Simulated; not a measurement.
# F_i (4-fold void) in BaSnF6 (R-3), charge −1, part 2 of 2

One charge state (−1) of a self-interstitial in BaSnF6 (R-3), run in a cell of 64 host atoms with 1 F put in.

Plane-wave PAW DFT, PBEsol; relaxation and single points of a defect supercell at fixed charge in a uniform background.

So far: Set-up; Geometry, PBEsol.

## (3) Single point

Level of this step: plane-wave PAW DFT, PBEsol; single point of a charged defect supercell on the structure relaxed with PBEsol.

Defect states can disperse in a cell of this size, so the energy is taken again at a 2×2×2 shifted mesh, on the relaxed structure. This run also reports how far each state near the gap is spread.

The sampling is now a 2×2×2 shifted mesh.

File qm1.point/input.yaml:

```yaml
crystal:
  checkpoint: "../qm1.relax.run"
  host: checkpoint
total_charge: -1
basis:
  ecutwfc: 420
  xc_grid: 2
hamiltonian:
  xc: pbesol
kpoints:
  mp_grid: { grid: [2, 2, 2], shift: [0.5, 0.5, 0.5] }
scf:
  occupations: { method: fermi_dirac, width: 0.01 }
  max_iter: 100
output:
  forces: true
  eigenvalues: true
  charged_corrections:
    epsilon: [2.44, 2.44, 2.55]
    static_epsilon: [10.54, 10.54, 10.08]
    defect_position: [0.11578, 0.167432, 0.470505]
  eigenstates: { localisation: true }
  populations: true
  band_densities: [{ bands: [v1, v1] }, { bands: [c1, c1] }]
  write_density: true
  write_potential: true
  volumetric_format: npy
checkpoint:
  read: "../qm1.relax.run"
  write: "../qm1.point.run"
  compress: false
  write_wavefunctions: false
  write_every: 100000
```

The run is started by

```
$ dft run input.yaml --threads 4 --pin off --max-ram 7536MiB --backend cpu --events-out ev --progress --plain --runs-dir out
```

Numbers of over 12 decimals in the logs are rounded to 6 here.

What it wrote:

```text
[...]
crystal.checkpoint: the structure is that of <dir>, a `relax` run, at its step 13: its result, under pbesol at a charge of -1 e; 65 atoms read, 0 with a starting moment; crystal.structure_sha256 for this input is
[...]
Crystal: 65 atoms, lattice volume = 935.830 Å³
Basis set: ecut = 420 eV, 18341 PW (Γ), exchange–correlation on 144×144×144 points (8 copies of the dense FFT grid, shifted against one another)
Bands: 333, of which v1, the nominal top of the filled ones, is band 268 counted from 1 (267 counted from 0)
Symmetry: 1 space group operations
[...]
k-points: 4 of 8 (time reversal used)
[...]
SCF iter   4: F=-133775.914587 eV  HF=-133775.914587 eV  |F-HF|=1.43e-9  |Δ(HF+E_count)|=   2.99e-8  Δρ=1.01e-6  dr2=9.07e-9  ethr=1.87e-11  ⟨swp⟩=9.0  Hψ=8226  notcnv=0
SCF 1 converged in 4 iterations: F = -133775.914587 eV  dr2 = 9.07e-9
[...]
SCF converged after 4 iterations
Free energy (F): -133775.914587 eV
[...]
Internal energy: -133775.914587 eV  (E = F + TS)
E sigma→0 (E₀):  -133775.914587 eV
Fermi energy:    6.818813 eV
[...]
--- Forces (eV/Å), atoms counted from 1 ---
  atom   1  Ba     0.00381273     0.00249541     0.00233551
  atom   2  Sn     0.00980354     0.00248503    -0.01092866
  atom   3  F     -0.00306242     0.00116252     0.00443185
  [... 2 atoms left out ...]
  atom   6  F      0.00147695     0.00145077     0.00083095
  [... 2 atoms left out ...]
  atom   9  Ba     0.00051237    -0.00441190     0.00194761
  atom  10  Sn     0.00099176    -0.00207094    -0.00463410
  [... 1 atom left out ...]
  atom  12  F     -0.00153494     0.00061986     0.00108830
  [... 3 atoms left out ...]
  atom  16  F     -0.00241711     0.00292492     0.00170428
  [... 5 atoms left out ...]
  atom  22  F     -0.00233710    -0.00302902    -0.00074006
  [... 14 atoms left out ...]
  atom  37  F      0.00111986    -0.00260343     0.00036348
  [... 27 atoms left out ...]
  atom  65  F     -0.00051065     0.00658487     0.00115591
  max |Σ_I F_I| component: 1.78e-5 eV/Å
[...]
F Makov-Payne    = n/a  (the rows are of the electrons' constant alone; dft place-levels tells what screens the charge)
[...]
--- Band table (eV) ---
[...]
[... further k-points left out ...]
--- Löwdin populations: 65 sites ---
  site symbol       q [e]
     0     Ba      8.1775
     1     Sn     12.0899
     2      F      7.5970
  [... 2 atoms left out ...]
     5      F      7.6155
  [... 2 atoms left out ...]
     8     Ba      8.1769
     9     Sn     12.0624
  [... 1 atom left out ...]
    11      F      7.5609
  [... 3 atoms left out ...]
    15      F      7.5651
  [... 5 atoms left out ...]
    21      F      7.5658
  [... 14 atoms left out ...]
    36      F      7.5587
  [... 27 atoms left out ...]
    64      F      7.5893
  spilling = 0.005578 (of n_electrons = 536.000000)
--- Band densities, each state counted as filled ---
  window                                       electrons  max residual (eV)  cut levels
  bands: [v1, v1]                               2.000000             1.1e-9           0
  bands: [c1, c1]                               2.000000             2.4e-4           0
```

Wall time 2 min (4 threads of Arm Neoverse V1, shared host); peak memory 5.1 GiB.

Under PBEsol at a 2×2×2 shifted mesh the largest force component on this structure is 0.01 eV/Å.

From eigenstates.tsv, first k-point; energies on the run's zero. The participation number counts the atoms that a state is spread over, of 65; bands count from 0.

| spin | band | energy (eV) | occupation | participation | largest share on | share |
| --- | --- | --- | --- | --- | --- | --- |
| both | 262 | 3.598 | 2.00 | 6.5 | F4 | 0.32 |
| both | 263 | 3.638 | 2.00 | 5.8 | F3 | 0.37 |
| both | 264 | 3.876 | 2.00 | 6.1 | F65 | 0.23 |
| both | 265 | 4.022 | 2.00 | 5.1 | F65 | 0.34 |
| both | 266 | 4.100 | 2.00 | 5.2 | F65 | 0.31 |
| both | 267 | 4.634 | 2.00 | 4.1 | F65 | 0.35 |
| both | 268 | 9.141 | 0.00 | 45.5 | Sn50 | 0.05 |
| both | 269 | 9.498 | 0.00 | 22.0 | Sn42 | 0.12 |
| both | 270 | 9.532 | 0.00 | 21.9 | Sn26 | 0.11 |
| both | 271 | 9.594 | 0.00 | 20.9 | Sn58 | 0.16 |
| both | 272 | 9.674 | 0.00 | 30.9 | Sn18 | 0.10 |

Under PBEsol at the first k-point of a 2×2×2 shifted mesh, the highest filled state is spread over 4 of 65 atoms, and the lowest empty one, 4.51 eV above it, is spread over 45 of 65 atoms.

Valence electrons by atom (Löwdin), nearest atoms first, with the excess over far atoms of the same element, which can also hold differences between inequivalent host sites (the log counts sites from 0):

| atom | distance from the centre (Å) | electrons | excess |
| --- | --- | --- | --- |
| F65 | 0.75 | 7.589 | 0.021 |
| F16 | 2.00 | 7.565 | -0.003 |
| Ba9 | 2.02 | 8.177 | -0.003 |
| F37 | 2.29 | 7.559 | -0.009 |
| F12 | 2.33 | 7.561 | -0.007 |
| F6 | 2.62 | 7.615 | 0.047 |
| Sn2 | 2.70 | 12.090 | 0.027 |
| Sn10 | 2.94 | 12.062 | -0.001 |

Smooth density of the highest filled band in the bc plane at fractional x = 0.116, through the centre, with atoms of F within 0.45 Å of it.

Ten steps, logarithmic in the rise over the least value, from '_' (0.00 × 1e-1 Å⁻³) to '@' (5.62 × 1e-1 Å⁻³), each cell a mean:
```
________________________________________________________
________________________________________________________
________________________________________________________
________________________________________________________
________________________________________________________
________________________________________________________
________________....____________________________________
________________::::____________________________________
____________..----______________________________________
______________::::______________________________________
________________________________________________________
________..--::..________________________________________
____....==**++--..______________________________________
__::==****%%##==..__..__________________________________
..--**@@@@++++::________________________________________
__::++%%##--____________________________________________
::::::----..__________________..::....________________..
****++..________________________..::..______________..--
@@@@##--____________________________________________::++
####==..______________________________________________--
++++::______________________________________________..--
==--::______________________________________________..--
::..________________________________________________....
________________________________________________________
```
Columns run along b (9.9 Å), rows up along c (9.9 Å). Atoms in or near the plane, at fractional coordinates: F at (0.03, 0.19), F at (0.27, 0.13), F at (0.09, 0.79), F at (0.29, 0.64), F at (0.60, 0.29), F at (0.77, 0.12), F at (0.59, 0.79), F at (0.79, 0.64), F at (0.16, 0.41).

Smooth density of the lowest empty band in the bc plane at fractional x = 0.116, through the centre, with atoms of F within 0.45 Å of it.

Ten even steps from '0' (0.000 Å⁻³) to '9' (0.055 Å⁻³), each cell a mean:
```
0000000000000000000000000000
0000000000000000000000000000
0000000000000000000000000000
0000000000000000000000000000
0113000000000001350000000000
0012000000000000240010000000
0000000000000000000000000000
0000000261000000000002720000
0000000361000000000004910000
0000000000000000000000000000
0000000000000000000000000000
0000000000000000000000000000
0000000000000000000000000000
0000000000000000000000000000
0000000000000000000000000000
0000000000000000000000000000
0000000000000001272001000000
0000000000000000271011100000
0000000000000000000000000000
0000000110000000000001100000
0000000220000000000017700000
0000000000000000000002200000
0000000000000000000000000000
0000000000000000000000000000
```
Columns run along b (9.9 Å), rows up along c (9.9 Å). Atoms in or near the plane, at fractional coordinates: F at (0.03, 0.19), F at (0.27, 0.13), F at (0.09, 0.79), F at (0.29, 0.64), F at (0.60, 0.29), F at (0.77, 0.12), F at (0.59, 0.79), F at (0.79, 0.64), F at (0.16, 0.41).

Electrostatic potential energy in the bc plane at fractional x = 0.116, through the centre, with atoms of F within 0.45 Å of it. With pseudopotentials it is smooth inside the atoms' cores, unlike the true potential.

Ten even steps from '_' (-32 eV) to '@' (12 eV), each cell a mean:
```
##%%%%@@@@@@@@@@@@@@@@%%%%######%%%%@@@@@@@@@@@@@@@@%%%%
%%%%@@@@@@@@@@@@@@@@@@@@%%%%%%%%@@@@@@@@@@@@@@@@@@@@@@%%
@@@@@@@@@@@@@@@@@@@@@@@@@@@@@@@@@@@@@@@@@@@@@@@@@@@@@@@@
@@##--==%%@@@@@@@@@@@@@@@@@@@@**--==%%@@@@@@@@@@@@@@@@@@
%%..____++@@%%%%@@@@@@@@@@@@%%..____++%%%%%%@@@@@@@@@@@@
%%::__..##%%%%%%%%@@@@@@@@@@%%::__..##%%%%%%%%@@@@@@@@@@
@@%%**##%%%%%%####%%@@@@@@@@@@##**##%%%%%%%%##%%@@@@@@@@
@@@@@@@@@@%%##::__::%%@@@@@@@@@@@@@@@@%%%%--__::%%@@@@@@
%%%%%%@@@@@@**____..%%@@@@@@%%%%%%%%@@@@##..__..%%@@@@@@
####%%%%@@@@%%++==##@@@@%%%%####%%%%@@@@%%++--**@@@@%%%%
**####%%@@@@@@@@@@@@@@%%##**++**##%%@@@@@@@@@@@@@@@@%%##
****##%%@@@@@@@@@@@@@@%%##++==++##%%@@@@@@@@@@@@@@@@%%##
####%%%%##%%@@@@@@@@@@%%##******##%%@@@@@@@@@@@@@@@@%%##
%%%%%%==__::##@@@@@@@@@@%%%%%%%%%%@@@@@@@@@@@@@@@@@@@@%%
@@@@%%--__..##@@@@@@@@@@@@@@@@@@@@@@@@@@@@@@@@@@@@@@@@@@
@@@@@@##++##@@@@@@@@@@@@@@@@@@%%====##@@@@@@@@@@@@@@@@@@
@@@@@@@@@@%%%%%%@@@@@@@@@@@@@@--____--%%%%%%%%@@@@@@@@@@
@@%%@@@@%%%%%%%%%%@@@@@@@@@@@@--____==%%%%%%%%@@@@@@@@@@
----**@@%%%%%%%%%%@@@@@@@@@@@@%%++**%%%%####%%@@@@@@@@%%
__..++@@@@%%##::..**@@@@@@@@@@@@@@@@%%%%##++++%%@@@@@@**
++++%%@@@@@@==____==@@@@@@%%%%%%%%@@@@%%++____**@@@@@@%%
%%%%@@@@@@@@##----%%@@@@%%%%####%%%%@@@@**::::%%@@@@@@@@
%%%%%%@@@@@@@@@@@@@@@@%%%%******##%%@@@@@@%%%%@@@@@@@@%%
####%%%%@@@@@@@@@@@@@@%%##**++**##%%@@@@@@@@@@@@@@@@%%%%
```
Columns run along b (9.9 Å; values clipped at the 3rd and 97th percentile), rows up along c (9.9 Å). Atoms in or near the plane, at fractional coordinates: F at (0.03, 0.19), F at (0.27, 0.13), F at (0.09, 0.79), F at (0.29, 0.64), F at (0.60, 0.29), F at (0.77, 0.12), F at (0.59, 0.79), F at (0.79, 0.64), F at (0.16, 0.41).

From the caveats of place-levels on the PBEsol run of this state at a 2×2×2 shifted mesh, each cut to its opening words:

- charge −1: it parts from the run at its places by a charge that spreads by about 2 Å along one vector (1.7 Å or more is wide), by its potential at epsilon [2.44, 2.44, [...]
- charge −1: its alignment with the host at atomic sites is doubtful: a part of the defect, F at [0.1554, 0.0321, 0.1916], stands 3.00 Å off the defect's place or the [...]
- charge −1: its displacements don't fall off away from the defect: farther atoms stand 0.079 Å off the host's places

## (4) Summary of results

| Property | Result |
| --- | --- |
| charge | −1 |
| total moment | none, the run has no spin polarisation |
| energy gained in the first finished relaxation of this state as set up | 5.22 eV, from the start as set up |
| largest displacement from the places given at the start | 1.07 Å |
| neighbours of F65 | Sn 2.01, F 2.35, F 2.39, Ba 2.46, F 2.51, F 2.51 Å |
| highest filled state at the first k-point | spread over 4 of 65 atoms |
| lowest empty state at the first k-point | 4.51 eV above it, spread over 45 of 65 atoms |

**Reading.** At charge −1 the cell relaxes by 5.22 eV from its start (a figure that depends in part on that start) in its first finished relaxation; after the last one (PBEsol) atoms stand up to 1.07 Å from the places given at the start; at the first k-point the highest filled state is spread over 4 of 65 atoms and the lowest empty one lies 4.51 eV above it. place-levels (PBEsol) holds charge −1 at 0 μB, and puts (0/−1) at 1.21 eV above the valence top, with a gap of 5.25 eV. The energy fell by 5.217 eV from the randomly displaced start; against the sites as typed, F3 ends farthest off, by 1.07 Å, once the mean shift is taken out. F65 ends 0.75 Å from where it was put, so the defect's name tells the start alone. Against a neutral run at the same places, place-levels reads the difference in charge as wide (1.99 Å where it is widest against the cell, wide from 1.68 Å); the carrier so read can be that of either run. Limits: PBEsol makes the gap too small and tends to spread out bound carriers; spin–orbit coupling, which can matter with heavy atoms, is left out.

[Logs are printed without paths, hosts, clocks, repeated set-up lines and the standing remarks that a program may print on its own settings, such as how far it seeks lower states.]

[Hosts, paths, dates, database ids (printed as entryN), source tags and the programs' standing remarks are cut or masked in the printed files.]

[A defect's name tells the site on which it was built; relaxed atoms can leave that site.]

[For some hosts the program warned that the k-mesh of the response run may be too coarse for force constants and the static dielectric constant; such warnings are not shown here.]
